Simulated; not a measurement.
## Cs2LiYCl6: spectral function in the small cell's zone

How much of the parent's band structure survives the superstructure in Cs2LiYCl6? Spin–orbit coupling is left out of the bands unless a step names it.

Program: an electronic-structure code. Level of theory: DFT, LDA, plane-wave PAW, default files, scalar-relativistic, in the first sound run; inputs show where later runs differ. Results are calculated unless marked as measured.

**1. The structure**

It takes space group Fm-3m (No. 225, cubic). Conventional cell: a = 10.486 Å, b = 10.486 Å, c = 10.486 Å, α = 90.00°, β = 90.00°, γ = 90.00°. Nearest to Cs lie 12 Cl at 3.71 Å. Y has 6 Cl at 2.63 Å nearest. Cl has 1 Li at 2.62 Å and 1 Y at 2.63 Å and 4 Cs at 3.71 Å nearest. Li has 6 Cl at 2.62 Å nearest. Farther neighbours and most contacts between anions are not listed.

Coordinates:

```cif
data_structure
_symmetry_space_group_name_H-M 'Fm-3m'
_symmetry_Int_Tables_number 225
_cell_length_a 10.4857
_cell_length_b 10.4857
_cell_length_c 10.4857
_cell_angle_alpha 90.000
_cell_angle_beta 90.000
_cell_angle_gamma 90.000
_cell_volume 1152.90
loop_
_atom_site_label
_atom_site_type_symbol
_atom_site_symmetry_multiplicity
_atom_site_Wyckoff_symbol
_atom_site_fract_x
_atom_site_fract_y
_atom_site_fract_z
_atom_site_occupancy
Cs1 Cs 8 c 0.25000 0.25000 0.75000 1
Y1 Y 4 a 0.00000 0.00000 0.00000 1
Cl1 Cl 24 e 0.00000 0.00000 0.74954 1
Li1 Li 4 b 0.50000 0.00000 0.00000 1
```

**2. Unfolding onto the small cell**

The supercell folds the bands of 2 small cells together. Projecting each state on the small cell's wave vectors undoes that and gives the initial-state part of what angle-resolved photoemission maps, without matrix elements.

File input.yaml:

```yaml
crystal:
  lattice:
    - [0.0, 5.24285, 5.24285]
    - [5.24285, 0.0, 5.24285]
    - [5.24285, 5.24285, 0.0]
  atoms:
    - { symbol: Cs, position: [0.75, 0.75, 0.75] }
    - { symbol: Cs, position: [0.25, 0.25, 0.25] }
    - { symbol: "Y", position: [0.0, 0.0, 0.0] }
    - { symbol: Cl, position: [0.74954, 0.74954, 0.25046] }
    - { symbol: Cl, position: [0.25046, 0.25046, 0.74954] }
    - { symbol: Cl, position: [0.74954, 0.25046, 0.74954] }
    - { symbol: Cl, position: [0.25046, 0.74954, 0.74954] }
    - { symbol: Cl, position: [0.25046, 0.74954, 0.25046] }
    - { symbol: Cl, position: [0.74954, 0.25046, 0.25046] }
    - { symbol: Li, position: [0.5, 0.5, 0.5] }
kpoints:
  mp_grid: { grid: [4, 4, 4] }
  band_path:
    path:
      - [[0.0, 0.0, 0.0], [0.5, 0.0, 0.5], [0.625, 0.25, 0.625]]
      - [[0.375, 0.375, 0.75], [0.0, 0.0, 0.0], [0.5, 0.5, 0.5], [0.5, 0.25, 0.75], [0.5, 0.0, 0.5]]
    npoints: 8
scf:
  occupations: { method: fermi_dirac, width: 0.02 }
  n_extra_bands: 15
hamiltonian:
  xc: lda
  pseudopotentials: { kind: paw }
output:
  forces: true
  stress: true
  dos:
    projected: true
    de: 0.05
    e_range: [-30, 12]
    nscf_kmesh: { grid: [6, 6, 6] }
  fatbands: true
  eigenstates:
    kpoints:
      - [0.0, 0.0, 0.0]
      - [0.0625, 0.0, 0.0625]
      - [0.125, 0.0, 0.125]
      - [0.1875, 0.0, 0.1875]
      - [0.25, 0.0, 0.25]
      - [0.3125, 0.0, 0.3125]
      # [... 45 more points ...]
      - [-0.375, -0.375, 0.0]
      - [-0.4375, -0.4375, 0.0]
    e_range: [-7.0, 6.0]
    unfold: { supercell_matrix: [[0, 1, 1], [1, 0, 1], [1, 1, 0]] }
```

Started as:

```bash
> dft run input.yaml --threads 4 --pin off --max-ram 8192MiB --backend cpu --events-out ev --progress --plain --runs-dir out
```

Numbers of over 12 decimals in the logs are rounded to 6 here.

The program printed:

```text
scf.n_extra_bands = 15 over 37 filled bands (N_el = 74.0): the run solves 52 bands
Engine: dft, x86_64-unknown-linux-gnu
Pseudopotentials: kind: paw
Pseudopotential: Cs, paw, valence charge 9, recommended cutoff 420 eV (normal), Cs.paw
Pseudopotential: Y, paw, valence charge 11, recommended cutoff 420 eV (normal), Y.paw
Pseudopotential: Cl, paw, valence charge 7, recommended cutoff 420 eV (normal), Cl.paw
Pseudopotential: Li, paw, valence charge 3, recommended cutoff 420 eV (normal), Li.paw
Functional definition: SPW92
  exchange = slater_x
  correlation = pw_c
Crystal: 10 atoms, lattice volume = 288.225 Å³
Basis set: ecut = 420 eV, 5673 PW (Γ)
Bands: 52, of which v1, the nominal top of the filled ones, is band 37 counted from 1 (36 counted from 0)
Symmetry: 48 space group operations
Space group: Fm-3m (ITA 225), of the structure as read, at distance tolerance 6.6e-5 Å
k-points: 8 of 64
Non-local potential: Cs, projectors of the file, l = 0: 3, l = 1: 2, l = 2: 2, l = 3: 2
Non-local potential: Y, projectors of the file, l = 0: 3, l = 1: 2, l = 2: 2, l = 3: 1
Non-local potential: Cl, projectors of the file, l = 0: 2, l = 1: 2, l = 2: 2
Non-local potential: Li, projectors of the file, l = 0: 3, l = 1: 2, l = 2: 1
PAW form: soft (Blöchl's): semilocal exchange-correlation on the pseudo side does not see the compensation charge
PAW frozen core: Cs, regenerated for the run's functional, and the local potential with it (the file was generated under x = pbe(κ = 0.804, μ = 0.219515), c = pbe(β = 0.066725))
PAW frozen core: Y, regenerated for the run's functional, and the local potential with it (the file was generated under x = pbe(κ = 0.804, μ = 0.219515), c = pbe(β = 0.066725))
PAW frozen core: Cl, regenerated for the run's functional, and the local potential with it (the file was generated under x = pbe(κ = 0.804, μ = 0.219515), c = pbe(β = 0.066725))
PAW one-centre angular grid: Cs, 194 points (default); XC on 64 Gauss nodes
PAW one-centre angular grid: Y, 590 points (default); XC on 64 Gauss nodes
PAW one-centre angular grid: Cl, 110 points (default); XC on 64 Gauss nodes
PAW one-centre angular grid: Li, 110 points (default); XC on 64 Gauss nodes
Initial density: superposition of atomic densities (neutral atoms: chi_scale 0, normalization atom), corrected by the library's trained network
Initial wavefunctions: pseudopotential atomic-orbital guess
Functional: x = slater, c = lda
SCF iter   1: F=—  HF=-21243.019120 eV  |F-HF|=—  |Δ(HF+E_count)|=         —  Δρ=5.92e-3  dr2=1.14e-1  ethr=1.77e-3  ⟨swp⟩=8.2  Hψ=1974  notcnv=0  defer=17
preconditioner: auto → Resta (q_TF=auto, 2.175 Å⁻¹)  ε∞=3.2  [insulator: Δε(μ)=4.597 eV  Ē_g=11.351 eV  σ=0.020 eV  W_gap=1.00  n_scr=58 (ndim 8)  ℏωp=16.9 eV  f_vac=0.020  D(μ)=0.00/eV (n_scr^D=0)  ε∞_Penn≈3.2]
SCF iter   2: F=—  HF=-21242.988070 eV  |F-HF|=—  |Δ(HF+E_count)|=   3.11e-2  Δρ=2.88e-3  dr2=1.78e-2  ethr=1.53e-4  ⟨swp⟩=2.6  Hψ=667  notcnv=0  defer=60
SCF iter   3: F=—  HF=-21242.982916 eV  |F-HF|=—  |Δ(HF+E_count)|=   5.15e-3  Δρ=7.35e-4  dr2=1.37e-3  ethr=2.40e-5  ⟨swp⟩=2.2  Hψ=672  notcnv=0  defer=66
SCF iter   4: F=—  HF=-21242.982718 eV  |F-HF|=—  |Δ(HF+E_count)|=   1.98e-4  Δρ=1.08e-4  dr2=4.29e-5  ethr=1.85e-6  ⟨swp⟩=1.6  Hψ=440  notcnv=0  defer=66
SCF iter   5: F=—  HF=-21242.982650 eV  |F-HF|=—  |Δ(HF+E_count)|=   6.83e-5  Δρ=2.95e-5  dr2=2.95e-6  ethr=5.79e-8  ⟨swp⟩=2.8  Hψ=625  notcnv=0  defer=66
SCF iter   6: F=—  HF=-21242.982651 eV  |F-HF|=—  |Δ(HF+E_count)|=   1.13e-6  Δρ=6.44e-6  dr2=2.23e-7  ethr=3.99e-9  ⟨swp⟩=2.0  Hψ=578  notcnv=0  defer=66
SCF iter   7: F=-21242.982651 eV  HF=-21242.982651 eV  |F-HF|=5.53e-10  |Δ(HF+E_count)|=   7.37e-8  Δρ=1.26e-6  dr2=8.53e-9  ethr=1.35e-10  ⟨swp⟩=14.2  Hψ=2272  notcnv=0
SCF 1 converged in 7 iterations: F = -21242.982651 eV  dr2 = 8.53e-9
  greatest PAW one-centre occupation: 1.000 electrons in one spin orbital (limit 2), on the Li atom at site 9 (counted from 0), in its partial waves of l = 0
NSCF: frozen V_eff on 50 k-points
NSCF: frozen V_eff on 16 k-points
[...]
SCF converged after 7 iterations
Free energy (F): -21242.982651 eV
Harris-Foulkes:  -21242.982651 eV  (|F-HF|=5.53e-10)
Internal energy: -21242.982651 eV  (E = F + TS)
E sigma→0 (E₀):  -21242.982651 eV
Fermi energy:    4.606388 eV
--- Per-component energies (eV) ---
  E_band       = -461.081566
  E_kinetic    = 1576.952118
  E_local      = -2906.308478  (includes V_loc(G=0)·N_el)
  E_nonlocal   = 266.462754
  E_hartree    = 950.481767
  E_xc         = -1164.508019
  E_vxc        = -1195.763653  (∫ρ·V_xc dr)
  E_paw        = -16299.967144  (= ΣΔE_a)
  E_vpaw       = -103.388193  (= ΣTr[D̂ρ^β])
  E_aug_tail   = 0.000601  (compensation charges beyond the density's cutoff)
  E_ewald      = -3668.109900
  E_core_change = 2.013649  (= ΣΔE_core)
  E_smearing   = -0.000000  (= −TS)
  E_closure    = -0.000000  (closes the sum)
  Σ components = -21242.982651   (vs F -21242.982651, Δ=0.00e0)
--- Forces (eV/Å), atoms counted from 1 ---
  atom   1  Cs     0.00000000     0.00000000     0.00000000
  atom   2  Cs     0.00000000     0.00000000     0.00000000
  atom   3  Y     -0.00000000     0.00000000    -0.00000000
  atom   4  Cl    -0.00000000    -0.00000000     0.09463311
  atom   5  Cl    -0.00000000    -0.00000000    -0.09463311
  atom   6  Cl     0.00000000     0.09463311    -0.00000000
  atom   7  Cl     0.09463311     0.00000000     0.00000000
  atom   8  Cl     0.00000000    -0.09463311    -0.00000000
  atom   9  Cl    -0.09463311     0.00000000     0.00000000
  atom  10  Li     0.00000000    -0.00000000     0.00000000
  max |Σ_I F_I| component: 2.95e-17 eV/Å
--- Stress (GPa, compression-positive) ---
       -2.464569      -0.000000       0.000000
       -0.000000      -2.464569      -0.000000
        0.000000      -0.000000      -2.464569
  P = ⅓ Tr σ = -2.4646 GPa (-24.646 kbar)
--- Band table (eV; the first three rows and the last of 8) ---
  k-point 0: bands = [... 33 lower, 2.0038, 2.2209, 2.2209, 2.2209, 6.9739, 6.9739, 6.9739, 7.5520, ... 11 higher]
  k-point 1: bands = [... 33 lower, 1.9664, 2.0550, 2.0550, 2.1213, 7.0852, 7.1325, 7.1325, 8.1509, ... 11 higher]
  k-point 2: bands = [... 33 lower, 1.8614, 1.9229, 1.9422, 1.9422, 7.1738, 7.2656, 7.2656, 9.0292, ... 11 higher]
  k-point 7: bands = [... 33 lower, 1.5438, 1.6758, 1.9594, 1.9594, 7.3206, 7.3206, 7.5740, 8.6934, ... 11 higher]
```

Run time: 23 s. Hardware: 4 threads of Intel Xeon Platinum 8259CL at 2.50GHz (Skylake/Cascade Lake), shared host; peak memory 0.94 GiB; 89 s of CPU time.

Numbers from this step:

- free energy: -21242.9827 eV
- Fermi energy: 4.606 eV
- symmetry operations: 48
- pressure: -2.465 GPa
- gap on the k-mesh: 4.753 eV
- zero of energy: valence-band maximum
- share of occupied states in no projected shell: 0.004 of the occupied states in the window
- gap on the path: 4.753 eV
- least direct gap on the path: 4.753 eV
- valence top on path: 0 eV

A(k,E), total over k along the path and E. Zero: valence-band maximum.

Ten even steps from '_' (0.0 eV⁻¹) to '@' (7.1 eV⁻¹), each cell a mean:
```
::----==++==++==----::::::::::::..::::....::======--::--++::
::....--==++....__..==::::::::..--::::::::--::--++----==..__
__..==::____..______::++::____++==--++****==::..__==++::____
==--::......__________..--====::________________..__________
::::__..::......::..____..::::__________________..________::
====--::::::::......----========--::::....::::--::....::::..
..________________________..________________________________
____________________________________________________________
____________________________________________________________
____________________________________________________________
____________________________________________________________
____________________________________________________________
____________________________________________________________
____________________________________________________________
##++--..__..::::::::::::++##**====**********++::__++**++--::
**%%@@@@@@%%%%**++**%%@@%%**##%%--..________::##@@--__..++++
__..::--====--++##++--==..__..--****##%%%%##**++++**%%******
++++==++**++====--====--++**++==--====----------++==--------
____....__..::::..::::::________::..________::::..______....
____________________________________::::::::______..::....__
____________________________________________________________
____________________________________________________________
```
Columns: k along the path (Å⁻¹) from 0 to 4.53 (not evenly spaced); rows upwards: E (eV) from -4.32 to 8.09.

Electronic bands along the path, in eV, zero at the valence-band maximum; v1 is the highest filled band, c1 the lowest empty one:

| point | v4 | v3 | v2 | v1 | c1 | c2 | c3 | c4 |
| --- | --- | --- | --- | --- | --- | --- | --- | --- |
| Γ | -0.22 | 0.00 | 0.00 | 0.00 | 4.75 | 4.75 | 4.75 | 5.33 |
| halfway | -0.37 | -0.27 | -0.27 | -0.01 | 4.82 | 5.05 | 5.05 | 6.08 |
| X | -0.74 | -0.45 | -0.45 | -0.02 | 4.88 | 5.35 | 5.35 | 6.18 |
| halfway | -0.65 | -0.51 | -0.44 | -0.05 | 4.91 | 5.33 | 5.34 | 6.24 |
| U | -0.57 | -0.50 | -0.41 | -0.13 | 4.97 | 5.26 | 5.29 | 6.39 |
| jump to K | -0.57 | -0.50 | -0.41 | -0.13 | 4.97 | 5.26 | 5.29 | 6.39 |
| halfway | -0.28 | -0.25 | -0.20 | -0.13 | 4.93 | 4.96 | 4.98 | 6.19 |
| Γ | -0.22 | 0.00 | 0.00 | 0.00 | 4.75 | 4.75 | 4.75 | 5.33 |
| halfway | -0.25 | -0.17 | -0.17 | -0.10 | 4.86 | 4.91 | 4.91 | 5.93 |
| L | -0.36 | -0.30 | -0.28 | -0.28 | 4.95 | 5.04 | 5.04 | 6.81 |
| halfway | -0.49 | -0.40 | -0.28 | -0.27 | 5.04 | 5.07 | 5.20 | 6.62 |
| W | -0.68 | -0.55 | -0.26 | -0.26 | 5.10 | 5.10 | 5.35 | 6.47 |
| halfway | -0.53 | -0.52 | -0.49 | -0.08 | 4.94 | 5.27 | 5.35 | 6.29 |
| X | -0.74 | -0.45 | -0.45 | -0.02 | 4.88 | 5.35 | 5.35 | 6.18 |

Of the projections kept (Cs s, Cs p, Y s, Y d, Cl s, Cl p, Li s, not projected), the largest for each band there; the rest of the weight can lie on other orbitals:

| point | v4 | v3 | v2 | v1 | c1 | c2 | c3 | c4 |
| --- | --- | --- | --- | --- | --- | --- | --- | --- |
| Γ | Cl p 0.98 | Cl p 1.00 | Cl p 1.00 | Cl p 1.00 | Y d 0.74 | Y d 0.74 | Y d 0.74 | Cs s 0.64 |
| X | Cl p 0.96 | Cl p 0.99 | Cl p 0.99 | Cl p 1.00 | Y d 0.80 | Y d 0.83 | Y d 0.83 | Y d 0.51 |
| U | Cl p 0.97 | Cl p 0.98 | Cl p 0.99 | Cl p 0.99 | Y d 0.79 | Y d 0.81 | Y d 0.81 | Y d 0.52 |
| K | Cl p 0.97 | Cl p 0.98 | Cl p 0.99 | Cl p 0.99 | Y d 0.79 | Y d 0.81 | Y d 0.81 | Y d 0.52 |
| Γ | Cl p 0.98 | Cl p 1.00 | Cl p 1.00 | Cl p 1.00 | Y d 0.74 | Y d 0.74 | Y d 0.74 | Cs s 0.64 |
| L | Cl p 0.99 | Cl p 1.00 | Cl p 0.99 | Cl p 0.99 | Y d 0.77 | Y d 0.77 | Y d 0.77 | Cs s 0.41 |

Peaks of A(k,E) at the labelled points: for each region the eleven nearest the zero at most, each over 6 % of that point's highest, and the highest may be left out; weight and spread sum the levels within three half widths or 0.3 eV, so near peaks share levels. Peaks of the spectral function:

| point | weight on | E (eV) | A (1/eV) | weight near the peak | rms spread of levels (eV) |
| --- | --- | --- | --- | --- | --- |
| Γ | total | -1.77 | 18.58 | 3.032 | 0.053 |
| Γ | total | -1.51 | 1.446 | 3.032 | 0.053 |
| Γ | total | -0.61 | 19.05 | 2.998 | 0 |
| Γ | total | -0.21 | 19.23 | 2.981 | 0.003 |
| Γ | total | 4.75 | 13.1 | 2.093 | 0 |
| Γ | total | 5.33 | 6.385 | 0.99 | 0 |
| Γ | total | 6.11 | 12.51 | 1.999 | 0 |
| Γ | total | 7.49 | 6.774 | 2.154 | 0.072 |
| Γ | total | 7.63 | 8.438 | 2.154 | 0.072 |
| X | total | -2.63 | 1.107 | 0.163 | 0 |
| X | total | -1.91 | 6.213 | 2.781 | 0.089 |
| X | total | -1.73 | 12.54 | 2.82 | 0.094 |
| X | total | -1.39 | 2.6 | 1.62 | 0.086 |
| X | total | -1.19 | 8.135 | 1.582 | 0.075 |
| X | total | -0.77 | 12.33 | 2.498 | 0.034 |
| X | total | -0.45 | 12.68 | 1.995 | 0.045 |
| X | total | 4.89 | 4.231 | 0.653 | 0 |
| X | total | 5.35 | 6.295 | 1.002 | 0 |
| X | total | 6.19 | 3.768 | 0.581 | 0 |
| X | total | 7.05 | 6.411 | 0.997 | 0 |
| M | total | -2.63 | 5.279 | 0.837 | 0 |
| M | total | -2.01 | 6.651 | 1.219 | 0.067 |
| M | total | -1.51 | 7.183 | 1.771 | 0.075 |
| M | total | -1.39 | 6.603 | 3.38 | 0.133 |
| M | total | -1.21 | 10.79 | 3.38 | 0.133 |
| M | total | -0.73 | 14.99 | 2.556 | 0.044 |
| M | total | -0.01 | 6.452 | 1 | 0 |
| M | total | 4.89 | 2.281 | 0.347 | 0 |
| M | total | 5.35 | 6.234 | 0.998 | 0 |
| M | total | 6.19 | 2.701 | 0.419 | 0 |
| M | total | 7.67 | 7.221 | 1.203 | 0.023 |
| R | total | -2.99 | 6.148 | 0.981 | 0 |
| R | total | -1.49 | 30.98 | 4.968 | 0.036 |
| R | total | 0.01 | 18.91 | 3.019 | 0.018 |
| R | total | 4.75 | 5.668 | 0.907 | 0 |
| R | total | 6.61 | 18.61 | 2.917 | 0 |
| R | total | 7.39 | 6.72 | 1.846 | 0.118 |
| R | total | 7.63 | 5.299 | 1.846 | 0.118 |

Edge weights, by row:

| state (among the solved points) | E (eV) | k1 | k2 | k3 | weight |
| --- | --- | --- | --- | --- | --- |
| valence top | 0 | 0.5 | 0.5 | 0.5 | 1 |
| conduction bottom | 4.753 | 0 | 0 | 0 | 0.698 |
| conduction bottom | 4.753 | 0.5 | 0.5 | 0.5 | 0.302 |

The DOS has structure finer than the step of the table below, so its rows give means over 2 eV, whole bins alone (the curve runs from -22.0 to 7.86 eV). Peaks (eV: height): total -20.5: 60, -18.8: 40, -12.5: 34.1, -5.6: 72.8; Cl 3p -1.6: 14.6, -1.4: 21.4, -0.8: 21.6, -0.3: 26.2; Cs 5p -5.6: 70.1; Cl 3s -12.5: 32.0; Y 4d -1.4: 2.34, 5.0: 12.8, 7.0: 3.60.

* holds the states left over by the projection beside any projected weight of its own, shared among the starred shells. The DOS by E, zero at the valence-band maximum; means over each step; 7 of 13 lines; values in states/eV/cell:

| E (eV) | total | Cl 3p | Cs 5p | Cl 3s | Y 4d | Cs 6p* | Cs 6s |
| --- | --- | --- | --- | --- | --- | --- | --- |
| -20 | 3.00 | 0.0444 | 0 | 0.0358 | 0 | 0 | 0.00612 |
| -18 | 2.00 | 0.00581 | 0 | 5.3e-4 | 0.00548 | 0 | 0.00753 |
| -16 | 0 | 0 | 0 | 0 | 0 | 0 | 0 |
| -14 | 0.0496 | 4.4e-5 | 0 | 0.0392 | 8.9e-5 | 0 | 0.00445 |
| -12 | 5.95 | 0.00616 | 0.00868 | 5.45 | 0.158 | 0 | 0.105 |
| -10 | 0 | 0 | 0 | 0 | 0 | 0 | 0 |
| -8 | 0 | 0 | 0 | 0 | 0 | 0 | 0 |
| -6 | 6.00 | 0.163 | 5.77 | 0.0205 | 0.0245 | 0.00151 | 0.0129 |
| -4 | 0.00481 | 0.00394 | 0 | 0 | 0 | 5.5e-6 | 3.9e-6 |
| -2 | 9.54 | 8.31 | 0 | 0.0496 | 0.633 | 0.174 | 0.110 |
| 0 | 8.45 | 8.22 | 0 | 0.0130 | 0.0599 | 0.0895 | 0.0232 |
| 2 | 0 | 0 | 0 | 0 | 0 | 0 | 0 |
| 4 | 1.10 | 0.115 | 0 | 0.00239 | 0.850 | 0.0522 | 0.0255 |
| 6 | 4.62 | 0.393 | 0 | 0.196 | 2.19 | 0.592 | 0.421 |

This run's widths, added to any smearing of the DOS itself: Gaussian 0.2 eV, Lorentzian 0.2 eV. Intensity against binding energy, zero at the valence-band maximum; values in % of the maximum within 13 eV:

| binding energy (eV) | 21.2 eV | 40.8 eV | 60 eV | 1486.7 eV | 8047.8 eV |
| --- | --- | --- | --- | --- | --- |
| 0 | 16.4 | 9.20 | 28.9 | 8.36 | 1.30 |
| 2 | 26.0 | 17.1 | 41.6 | 13.0 | 2.23 |
| 4 | 1.07 | 0.908 | 1.25 | 0.860 | 0.650 |
| 6 | 16.6 | 16.6 | 11.8 | 16.6 | 16.5 |
| 8 | 0.353 | 0.382 | 0.416 | 0.410 | 0.355 |
| 10 | 0.123 | 0.261 | 0.435 | 0.368 | 0.268 |
| 12 | - | 3.18 | 7.02 | 5.79 | 3.86 |
| 14 | - | 0.569 | 1.15 | 0.969 | 0.669 |
| 16 | - | 0.208 | 0.282 | 0.307 | 0.272 |
| 18 | - | 0.467 | 0.614 | 1.20 | 1.68 |
| 20 | - | 6.85 | 3.25 | 5.29 | 3.48 |
| 22 | - | 1.01 | 0.501 | 0.786 | 0.514 |

Maxima picked by a test of local sharpness, so broad peaks and shoulders can be missing; peaks within 0.45 eV of a curve's cut are left out. Valence peaks, by row:

| photon energy (eV) | binding energy (eV) | height (% of the maximum within 13 eV) | main shell | its share (%) |
| --- | --- | --- | --- | --- |
| 21.2 | 5.663 | 100 | Cs 5p | 97.53 |
| 21.2 | 1.363 | 45.91 | Cl 3p | 88.24 |
| 21.2 | 0.4133 | 50.65 | Cl 3p | 98.66 |
| 40.8 | 20.56 | 140.5 | Y 4p | 99.47 |
| 40.8 | 18.81 | 5.782 | Cs 5s | 83.7 |
| 40.8 | 12.56 | 45.53 | Cl 3s | 91.41 |
| 40.8 | 5.663 | 100 | Cs 5p | 98.03 |
| 40.8 | 1.363 | 29.73 | Cl 3p | 74.83 |
| 40.8 | 0.4133 | 28.43 | Cl 3p | 96.53 |
| 60 | 20.56 | 62.82 | Y 4p | 96.78 |
| 60 | 18.81 | 17.58 | Cs 5s | 96.58 |
| 60 | 12.56 | 100 | Cl 3s | 98.69 |
| 60 | 5.663 | 69.98 | Cs 5p | 93.89 |
| 60 | 1.313 | 73.83 | Cl 3p | 97.46 |
| 60 | 0.4133 | 88.91 | Cl 3p | 99.55 |
| 1487 | 20.56 | 100.5 | Y 4p | 98.75 |
| 1487 | 18.81 | 41.48 | Cs 5s | 98.47 |
| 1487 | 12.56 | 82.41 | Cl 3s | 98.46 |
| 1487 | 5.663 | 100 | Cs 5p | 98.37 |
| 1487 | 1.363 | 22.86 | Cl 3p | 89.5 |
| 1487 | 0.4133 | 25.68 | Cl 3p | 98.26 |
| 8048 | 20.56 | 57.58 | Y 4p | 98.45 |
| 8048 | 18.81 | 68.05 | Cs 5s | 99.47 |
| 8048 | 12.56 | 54.53 | Cl 3s | 99.01 |
| 8048 | 5.663 | 100 | Cs 5p | 99.5 |

(Continued in part 2 of 2.)

[Logs are printed without paths, hosts, clocks, repeated set-up lines and the standing remarks that a program may print on its own settings, such as how far it seeks lower states.]

[Hosts, paths, dates, database ids (printed as entryN), source tags and the programs' standing remarks are cut or masked in the printed files.]

[Maps of the electrostatic potential energy from the program leave out the sawtooth potential of an applied field or a dipole correction, so their vacuum need not be flat; work functions include it.]
